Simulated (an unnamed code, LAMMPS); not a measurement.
# Glassy 67P2O5-33BaO (mol %) (128 atoms): where an added charge goes: runs compared

Aim: add and remove one electron in glassy 67P2O5-33BaO (mol %) (128 atoms), with atoms held and relaxed, and read trapping energy and localisation.

Computed with the unnamed code: Kohn-Sham DFT, PBE, PAW (set soft_2), plane waves.

### Step 1. The cell as built

The cell holds 128 atoms: 32 P, 8 Ba and 88 O. Cell: a = 12.320 Å, b = 12.320 Å, c = 12.320 Å, α = 90.0°, β = 90.0°, γ = 90.0°. 128 atoms (32 P, 8 Ba, 88 O) placed at random at 3.04 g/cm³, melted at 4000 K for 10 ps at fixed volume with the Morse and Coulomb pair potential with partial charges (Pedone, Malavasi, Menziani, Cormack and Segre, J. Phys. Chem. B 110, 11780 (2006)). Quenched from 4000 K to 300 K at 200 K/ps and fixed volume, held 10 ps at zero pressure, then minimised at fixed cell.

What the set-up can't give: The quench rate of 200 K/ps far exceeds what a furnace or splat quench reaches, so expect more defects and frozen-in strain than in a real sample. The starting topology of bonds comes from the classical model, and needn't be the one that DFT or experiment would give. Only the Γ point is sampled, in a cell whose shortest periodic width is 12 Å. Spin–orbit coupling is left out, which matters for the levels of the heavy elements.

### Step 2. The reference run

The reference is a single point at the end of the relaxation.

The charged cells start from the geometry of this run, on a uniform background, with spin and a narrow Fermi–Dirac smearing.

Its input, with most atom lines left out:

```yaml
crystal:
  lattice:
    - [12.32022, 0.0, 0.0]
    - [0.0, 12.32022, 0.0]
    - [0.0, 0.0, 12.32022]
  atoms:
    - { symbol: P, position: [0.41319, 0.76351, 0.74905] }
    - { symbol: P, position: [0.24943, 0.49247, 0.35854] }
    - { symbol: P, position: [0.59284, 0.2717, 0.85084] }
    - { symbol: P, position: [0.22177, 0.08204, 0.20462] }
    - { symbol: P, position: [0.28056, 0.70638, 0.57466] }
    - { symbol: P, position: [0.55551, 0.94051, 0.01062] }
    - { symbol: P, position: [0.15941, 0.91451, 0.55844] }
    [... atom lines 8 to 128 left out ...]
kpoints:
  mp_grid: { grid: [1, 1, 1] }
hamiltonian:
  xc: pbe
scf:
  occupations: { method: fixed }
output:
  forces: true
  stress: true
  populations: true
  dos:
    method: { smearing: { sigma: 0.1 } }
    de: 0.1
    projected: { site_lists: { Ba: [Ba], O: [O], P: [P] } }
  eigenvalues: true
  write_density: true
  write_potential: true
  volumetric_format: npy
  elf: true
```

- free energy per atom: -951.3616 eV/atom
- r.m.s. force component: 0.0076 eV/Å
- pressure: 0.2384 GPa

Filled and empty levels are parted by 3.30 eV (at Γ alone); a semilocal functional tends to put such gaps too low. In a disordered cell it changes from sample to sample, and tail or defect levels can set it.

### Step 3. The runs

Each row is one run, on 4 threads of Intel Xeon 6975P-C (Granite Rapids), shared host. The free energy is the program's total, comparable only between runs with the same functional, potentials and atoms; between charge states it hangs on the program's zero of potential.

```
                                              run  atoms    outcome  ionic steps, all passes  free energy (eV)     time  host memory (GiB)
                        Single point at the start    128  converged                        -       -121755.275     14 s                2.7
                                       Relaxation    128  converged                       55       -121774.289  7.4 min                2.6
             Single point at the relaxed geometry    128  converged                        -       -121774.289     22 s                2.9
                    An extra electron, atoms held    128  converged                        -       -121766.675     63 s                4.9
                 An extra electron, atoms relaxed    128  converged                       23       -121768.204    9 min                5.0
An extra electron, levels at the relaxed geometry    128  converged                        -       -121768.204     79 s                4.9
          Neutral at the geometry of the electron    128  converged                        -       -121772.249     63 s                2.9
                        An extra hole, atoms held    128  converged                        -       -121777.901  2.6 min                4.9
                     An extra hole, atoms relaxed    128  converged                       18       -121778.303   12 min                4.8
    An extra hole, levels at the relaxed geometry    128  converged                        -       -121778.303     95 s                4.9
              Neutral at the geometry of the hole    128  converged                        -       -121773.699     31 s                2.9
```

In some runs the program notes that the exchange-correlation potential is rough where the density is thin.

Local excerpt of 12 atoms (numbers count through the whole input) about P18, which holds the most spin of the extra electron after relaxation; x, y, z are measured from there.

```
atom      x      y      z  distance (Å)  moment (μB)
 P18   0.00   0.00   0.00          0.00         0.16
 O91  -1.25   0.09   1.09          1.66         0.01
O101  -0.08   1.49  -0.75          1.67         0.06
 O55  -1.11  -0.71  -1.16          1.75         0.05
 O83   1.20   0.80   1.18          1.87         0.07
 O84   0.45  -1.77   0.76          1.98         0.11
 P19  -1.39   0.85   2.48          2.96         0.00
 P26  -2.22  -1.77  -1.10          3.04         0.00
 P15  -0.91   2.31  -1.85          3.10         0.00
 P17   1.98   2.12   1.31          3.18         0.00
 O52   1.55  -2.06  -1.99          3.25         0.01
 P10   1.55  -2.52   1.51          3.32         0.00
```

A closer look about O66, which holds the most spin of the extra hole after relaxation: 8 atoms, nearest first, numbered in the order of the input, with positions taken from that point.

```
atom      x      y      z  distance (Å)  moment (μB)
 O66   0.00   0.00   0.00          0.00         0.19
  P6  -0.78  -0.98  -0.81          1.49         0.00
O104  -1.74  -0.37  -1.81          2.54         0.18
O117   0.09  -2.13  -1.49          2.60         0.01
 O43  -1.76  -1.92   0.16          2.60         0.01
 O85  -0.59   1.74   2.21          2.88         0.00
 O89   0.06  -1.70   2.42          2.96         0.02
 O51   2.19  -2.20  -0.25          3.11         0.00
```

### Step 4. Energies and spread of the extra charge

Energies are differences within one cell and functional; the shift is the gain plus the neutral cell's energy at the new geometry, that is how much cheaper the vertical process becomes there. The spread is the participation number of the site moments (1/Σw², over the spin inside atomic spheres), with the atom that holds the largest share and the spin that the spheres hold in all.

```
 carrier  charged less neutral, atoms held (eV)  gain on relaxing (eV)  neutral cell at that geometry, less the reference (eV)  shift of the vertical energy (eV)       spread, atoms held         spread, relaxed
electron                                  7.614                  1.529                                                   2.040                              3.569  35; P18 11 % of 0.40 μB  6; P18 31 % of 0.53 μB
    hole                                 -3.612                  0.401                                                   0.590                              0.992  12; O66 17 % of 0.71 μB  5; O66 27 % of 0.73 μB
```

### Step 5. Outcome

The extra electron gains 1.5 eV as the atoms relax, and its spin goes from about 35 to 6 atoms: the atoms trap it, with the largest share on P18. The P18–O84 distance goes from 1.75 to 1.98 Å. With the atoms held, the spheres hold only 0.40 of the 0.93 μB, so the spread is read from a small part of the spin. The extra hole gains 0.40 eV as the atoms relax, and its spin goes from about 12 to 5 atoms: the atoms trap it, with the largest share on O66. The O66–O104 distance goes from 2.64 to 2.54 Å. Adding the two vertical energies gives 4.00 eV, against a gap of 3.30 eV in the neutral cell. The zero of the potential cancels in this sum; the excess isn't taken apart here: charging of a small cell, filling of bands on a coarse mesh and the attraction to the background can all enter.

**Limits.** Single energies of charged cells hang on the program's zero of potential. In the spin-polarised runs the search for a state of lower energy was switched off. No distortion was seeded, so a trapped state behind a barrier can't be found. Local and semilocal functionals favour spread-out charges, so trapping can be missed. Charged cells carry a uniform background, with no correction for images.

The DFT runs together took 37 min of wall time.

[Logs are printed without paths, hosts, clocks, repeated set-up lines and the standing remarks that a program may print on its own settings, such as how far it seeks lower states.]

[Hosts, paths, dates, database ids (printed as entryN), source tags and the programs' standing remarks are cut or masked in the printed files.]
